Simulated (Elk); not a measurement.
# Cost against accuracy in the optics of CuO (Tenorite)

Settings are changed, step by step, from a base run on CuO (Tenorite).

Program: Elk 11.2.3 (patched build). Level of theory: DFT, LDA, all-electron APW+lo, Dirac cores, scalar-relativistic bands, independent-particle optical response without local fields. Results are calculated unless marked as measured.

Most raw output is cut from this account.

## Step 1: Starting point

The structure is monoclinic, space group C2/c (No. 15). Conventional cell: a = 4.684 Å, b = 3.423 Å, c = 5.129 Å, α = 90.00°, β = 99.54°, γ = 90.00°. Nearest to Cu lie 4 O at 1.95 to 1.96 Å. O has 4 Cu at 1.95 to 1.96 Å nearest. Farther neighbours and most contacts between anions are not listed.

## Step 2: Ground state

First the ground state: is it a metal or has it a gap?

This step: DFT, LDA, all-electron APW+lo, Dirac cores, scalar-relativistic bands, ground state (Elk 11.2.3 (patched build)).

Input file elk.in:

```
tasks
  0
  120

xctype
  3

nempty
  8

lorbcnd
  .true.

rgkmax
  7.0

swidth
  0.0018375

maxscl
  100

epsengy
  1e-05

sppath
  './'

avec
  4.425455124955 -3.233888317072 0.000000000000
  4.425455124955 3.233888317072 0.000000000000
  -1.606319035072 0.000000000000 9.557987930110

atoms
  2
  'Cu.in'
  2
  0.500000000000 0.000000000000 0.500000000000   0.000 0.000 0.000
  0.000000000000 0.500000000000 0.000000000000   0.000 0.000 0.000
  'O.in'
  2
  0.418400000000 0.581600000000 0.750000000000   0.000 0.000 0.000
  0.581600000000 0.418400000000 0.250000000000   0.000 0.000 0.000

ngridk
  9 9 5
```

On the command line:

```console
> OMP_NUM_THREADS=4 elk
```

The job ended after 58 s (4 threads of Arm Neoverse V1, shared host; peak memory 0.17 GiB).

This run has no spin polarisation, although Cu can carry a moment.

This step gave:

| Item | Value |
| --- | --- |
| total energy | -3455 Ha |
| Fermi energy | 5.641 eV |
| DOS at the Fermi level | 2.181 states/eV/cell |

There are states at the Fermi level within the smearing, so the occupations stay smeared and the carriers get a Drude term.

## Step 3: Independent particles

With the density converged, the vertical transitions are summed over the zone.

This step: DFT, LDA, all-electron APW+lo, Dirac cores, scalar-relativistic bands, independent-particle optical response without local fields (Elk 11.2.3 (patched build)).

elk.in, as its differences from that of step 2:

```diff
@@ -1,4 +1,11 @@
 tasks
-  0
-  120
+  121
+
+optcomp
+  1 1
+  2 2
+  3 3
+
+intraband
+  .true.
 
@@ -17,9 +24,7 @@
 swidth
-  0.0018375
+  0.0055124
 
-maxscl
-  100
-
-epsengy
-  1e-05
+wplot
+  400 100 0
+  0.0 0.58799
```

On the command line:

```console
> OMP_NUM_THREADS=4 elk
```

Run time: 3.3 s. Hardware: 4 threads; peak memory 0.04 GiB.

This step gave:

```
Drude plasma energy, first axis : 4.190 eV
```

The Im ε has structure finer than the step of the table below, so its rows give means over 0.5 eV, whole bins alone (the curve runs from 0.32 to 16.0 eV). Peaks (eV: height): E ∥ x 1.92: 7.60, 5.20: 4.80, 6.20: 5.44, 12.92: 2.59; E ∥ y 1.96: 6.50, 4.88: 5.64, 6.32: 6.54, 11.00: 3.19; E ∥ z 1.84: 15.2, 4.36: 4.50, 10.76: 4.07.

Sum at mesh points, not converged in k. Table of Im ε by photon energy; means over each step:

| photon energy (eV) | E ∥ x | E ∥ y | E ∥ z |
| --- | --- | --- | --- |
| 1.0 | 16.1 | 8.50 | 11.1 |
| 1.5 | 6.47 | 4.83 | 9.87 |
| 2.0 | 7.20 | 6.18 | 14.1 |
| 2.5 | 4.76 | 4.84 | 8.78 |
| 3.0 | 2.68 | 3.42 | 5.78 |
| 3.5 | 1.41 | 1.62 | 3.06 |
| 4.0 | 1.58 | 2.13 | 2.42 |
| 4.5 | 2.65 | 3.79 | 4.00 |
| 5.0 | 4.31 | 5.26 | 3.57 |
| 5.5 | 4.09 | 4.71 | 2.99 |
| 6.0 | 5.06 | 5.60 | 3.36 |
| 6.5 | 4.92 | 5.90 | 3.74 |
| 7.0 | 3.72 | 3.67 | 3.48 |
| 7.5 | 3.38 | 3.26 | 2.93 |
| 8.0 | 2.44 | 2.45 | 2.15 |
| 8.5 | 2.47 | 2.04 | 1.50 |
| 9.0 | 2.09 | 1.82 | 1.41 |
| 9.5 | 1.74 | 2.11 | 1.58 |
| 10.0 | 1.74 | 2.63 | 2.03 |
| 10.5 | 1.93 | 2.90 | 3.36 |
| 11.0 | 2.33 | 3.13 | 3.37 |
| 11.5 | 2.43 | 2.79 | 3.11 |
| 12.0 | 2.47 | 2.53 | 2.62 |
| 12.5 | 2.02 | 1.98 | 2.13 |
| 13.0 | 2.49 | 2.07 | 1.83 |
| 13.5 | 2.40 | 1.79 | 1.63 |
| 14.0 | 2.40 | 1.85 | 1.63 |
| 14.5 | 2.42 | 2.02 | 1.82 |
| 15.0 | 2.25 | 2.02 | 1.78 |
| 15.5 | 1.90 | 1.84 | 1.60 |

## Step 4: Ground state with PBE

The potential changes, so the ground state is converged anew from the last density.

This step: DFT, PBE, all-electron APW+lo, Dirac cores, scalar-relativistic bands, ground state (Elk 11.2.3 (patched build)).

elk.in, as its differences from that of step 3:

```diff
@@ -1,14 +1,7 @@
 tasks
-  121
-
-optcomp
-  1 1
-  2 2
-  3 3
-
-intraband
-  .true.
+  1
+  120
 
 xctype
-  3
+  20
 
@@ -24,7 +17,9 @@
 swidth
-  0.0055124
+  0.0018375
 
-wplot
-  400 100 0
-  0.0 0.58799
+maxscl
+  100
+
+epsengy
+  1e-05
```

On the command line:

```console
> OMP_NUM_THREADS=4 elk
```

The job ended after 65 s (4 threads; peak memory 0.18 GiB; 4.1 min of CPU time).

This step gave:

| Quantity | Value |
| --- | --- |
| total energy | -3460 Ha |
| Fermi energy | 6.078 eV |
| DOS at the Fermi level | 2.179 states/eV/cell |

## Step 5: Functional PBE

The cell stays as it is, so only the potential changes with the functional.

This step: DFT, PBE, all-electron APW+lo, Dirac cores, scalar-relativistic bands, independent-particle optical response without local fields (Elk 11.2.3 (patched build)).

elk.in, as its differences from that of step 4:

```diff
@@ -1,4 +1,11 @@
 tasks
-  1
-  120
+  121
+
+optcomp
+  1 1
+  2 2
+  3 3
+
+intraband
+  .true.
 
@@ -17,9 +24,7 @@
 swidth
-  0.0018375
+  0.0055124
 
-maxscl
-  100
-
-epsengy
-  1e-05
+wplot
+  400 100 0
+  0.0 0.58799
```

On the command line:

```console
> OMP_NUM_THREADS=4 elk
```

Wall time 3.4 s (4 threads); peak memory 0.04 GiB; 13 s of CPU time.

This step gave:

| Property | Result |
| --- | --- |
| Drude plasma energy, first axis | 4.180 eV |

The Im ε, E ∥ x has structure finer than the step of the table below, so its rows give means over 0.5 eV, whole bins alone (the curve runs from 0.32 to 16.0 eV). Peaks (eV: height): base run 1.92: 7.60, 5.20: 4.80, 6.20: 5.44, 12.92: 2.59; functional PBE 1.96: 7.26, 6.32: 5.13, 13.00: 2.52.

The runs together, line E ∥ x. Table of Im ε, E ∥ x by photon energy; means over each step:

| photon energy (eV) | base run | functional PBE |
| --- | --- | --- |
| 1.0 | 16.1 | 15.7 |
| 1.5 | 6.47 | 6.06 |
| 2.0 | 7.20 | 6.88 |
| 2.5 | 4.76 | 4.68 |
| 3.0 | 2.68 | 2.64 |
| 3.5 | 1.41 | 1.38 |
| 4.0 | 1.58 | 1.53 |
| 4.5 | 2.65 | 2.49 |
| 5.0 | 4.31 | 4.03 |
| 5.5 | 4.09 | 4.10 |
| 6.0 | 5.06 | 4.70 |
| 6.5 | 4.92 | 4.85 |
| 7.0 | 3.72 | 3.81 |
| 7.5 | 3.38 | 3.36 |
| 8.0 | 2.44 | 2.47 |
| 8.5 | 2.47 | 2.40 |
| 9.0 | 2.09 | 2.09 |
| 9.5 | 1.74 | 1.77 |
| 10.0 | 1.74 | 1.64 |
| 10.5 | 1.93 | 1.83 |
| 11.0 | 2.33 | 2.20 |
| 11.5 | 2.43 | 2.40 |
| 12.0 | 2.47 | 2.42 |
| 12.5 | 2.02 | 2.00 |
| 13.0 | 2.49 | 2.36 |
| 13.5 | 2.40 | 2.33 |
| 14.0 | 2.40 | 2.34 |
| 14.5 | 2.42 | 2.37 |
| 15.0 | 2.25 | 2.35 |
| 15.5 | 1.90 | 1.89 |

The Drude plasma energy along the first axis goes from 4.19 to 4.18 eV, at about the same cost with the bands' step included (this step alone took 3.4 s, against 3.3 s).

## Step 6: Ground state with TB-mBJ

This step: DFT, mBJ, all-electron APW+lo, Dirac cores, scalar-relativistic bands, ground state (Elk 11.2.3 (patched build)).

elk.in, as its differences from that of step 5:

```diff
@@ -1,14 +1,10 @@
 tasks
-  121
-
-optcomp
-  1 1
-  2 2
-  3 3
-
-intraband
-  .true.
+  1
+  120
 
 xctype
-  20
+  100 208 12
+
+metagga
+  .true.
 
@@ -24,7 +20,9 @@
 swidth
-  0.0055124
+  0.0018375
 
-wplot
-  400 100 0
-  0.0 0.58799
+maxscl
+  100
+
+epsengy
+  1e-05
```

On the command line:

```console
> OMP_NUM_THREADS=4 elk
```

Elapsed: 11 min, on 4 threads; peak memory 0.36 GiB; 40 min of CPU time.

Read-outs, printed or worked out from the files:

- Fermi energy: 8.280 eV
- DOS at the Fermi level: 2.403 states/eV/cell

## Step 7: Functional TB-mBJ

The TB-mBJ potential is a meta-GGA potential fitted to gaps; it has no energy functional, so it serves for bands and spectra only.

This step: DFT, mBJ, all-electron APW+lo, Dirac cores, scalar-relativistic bands, independent-particle optical response without local fields (Elk 11.2.3 (patched build)).

elk.in, as its differences from that of step 6:

```diff
@@ -1,4 +1,11 @@
 tasks
-  1
-  120
+  121
+
+optcomp
+  1 1
+  2 2
+  3 3
+
+intraband
+  .true.
 
@@ -20,9 +27,7 @@
 swidth
-  0.0018375
+  0.0055124
 
-maxscl
-  100
-
-epsengy
-  1e-05
+wplot
+  400 100 0
+  0.0 0.58799
```

On the command line:

```console
> OMP_NUM_THREADS=4 elk
```

The job ended after 3.6 s (4 threads; peak memory 0.05 GiB).

Read-outs, printed or worked out from the files:

```
centre of weight of the strongest loss peak in the window : 3.546 eV
Drude plasma energy, first axis                           : 4.125 eV
```

TB-mBJ gaps from this build of Elk lie 0.1 to 0.25 eV off published all-electron values in test cases.

The Im ε, E ∥ x has structure finer than the step of the table below, so its rows give means over 0.5 eV, whole bins alone (the curve runs from 0.32 to 16.0 eV). Peaks (eV: height): base run 1.92: 7.60, 5.20: 4.80, 6.20: 5.44, 12.92: 2.59; functional TB-mBJ 2.28: 3.88, 6.28: 2.72, 8.04: 2.89, 13.60: 2.04, 14.84: 2.22.

The runs together, line E ∥ x. Im ε, E ∥ x against photon energy; means over each step:

| photon energy (eV) | base run | functional TB-mBJ |
| --- | --- | --- |
| 1.0 | 16.1 | 11.8 |
| 1.5 | 6.47 | 3.21 |
| 2.0 | 7.20 | 3.23 |
| 2.5 | 4.76 | 3.20 |
| 3.0 | 2.68 | 2.34 |
| 3.5 | 1.41 | 1.34 |
| 4.0 | 1.58 | 0.827 |
| 4.5 | 2.65 | 1.23 |
| 5.0 | 4.31 | 1.75 |
| 5.5 | 4.09 | 1.94 |
| 6.0 | 5.06 | 2.17 |
| 6.5 | 4.92 | 2.66 |
| 7.0 | 3.72 | 2.28 |
| 7.5 | 3.38 | 2.37 |
| 8.0 | 2.44 | 2.82 |
| 8.5 | 2.47 | 2.59 |
| 9.0 | 2.09 | 2.03 |
| 9.5 | 1.74 | 1.83 |
| 10.0 | 1.74 | 1.88 |
| 10.5 | 1.93 | 1.61 |
| 11.0 | 2.33 | 1.36 |
| 11.5 | 2.43 | 1.22 |
| 12.0 | 2.47 | 1.31 |
| 12.5 | 2.02 | 1.68 |
| 13.0 | 2.49 | 1.84 |
| 13.5 | 2.40 | 1.95 |
| 14.0 | 2.40 | 1.68 |
| 14.5 | 2.42 | 1.89 |
| 15.0 | 2.25 | 2.05 |
| 15.5 | 1.90 | 1.92 |

The Drude plasma energy along the first axis goes from 4.19 to 4.12 eV, at 10 times the base run's time with the bands' step included (this step alone took 3.6 s, against 3.3 s).

## Step 8: Cost and result

Times include the step that made the bands; memory is that of the last step alone.

Times are for 4 threads of Arm Neoverse V1, shared host. Results by setting:

| no. | run | Drude plasma energy, first axis (eV) | time | memory (GiB) |
| --- | --- | --- | --- | --- |
| 1 | independent particles | 4.190 | 61 s | 0.04 |
| 2 | functional PBE | 4.180 | 68 s | 0.04 |
| 3 | functional TB-mBJ | 4.125 | 11 min | 0.05 |

## Step 9: Results

```json
{
 "Drude plasma energy, first axis": "4.19 eV"
}
```

**Reading.** The Drude plasma energy along the first axis moves most in “functional TB-mBJ” (-2 %). It changes by under 1 % in “functional PBE”. Along x the bare Drude plasma energy is 4.2 eV; Re ε first rises through zero at 3.27 eV. Across the runs of step 8 the Drude plasma energy, first axis runs from 4.125 eV (functional TB-mBJ) to 4.190 eV (independent particles), while the wall time spans a factor of 10. The carriers' damping of 0.15 eV is typed, not computed; at 0.8 eV the carriers give 19 % of Im ε along the first axis; the rest comes from the sum over bands, which at low energy also holds close bands and the noise of the mesh. The run has no spin polarisation; magnetic order or correlation, untested here, could change the spectrum. In the base run the sum runs over mesh points 0.25 Å⁻¹ apart with no interpolation, so peaks are partly noise of the mesh, and the Drude plasma energy, a sum over the Fermi surface, isn't converged.

[Machine, clock and banner lines and Python warnings are left out of the logs.]

[Logs are printed without paths, hosts, clocks, repeated set-up lines and the standing remarks that a program may print on its own settings, such as how far it seeks lower states.]

[Hosts, paths, dates, database ids (printed as entryN), source tags and the programs' standing remarks are cut or masked in the printed files.]
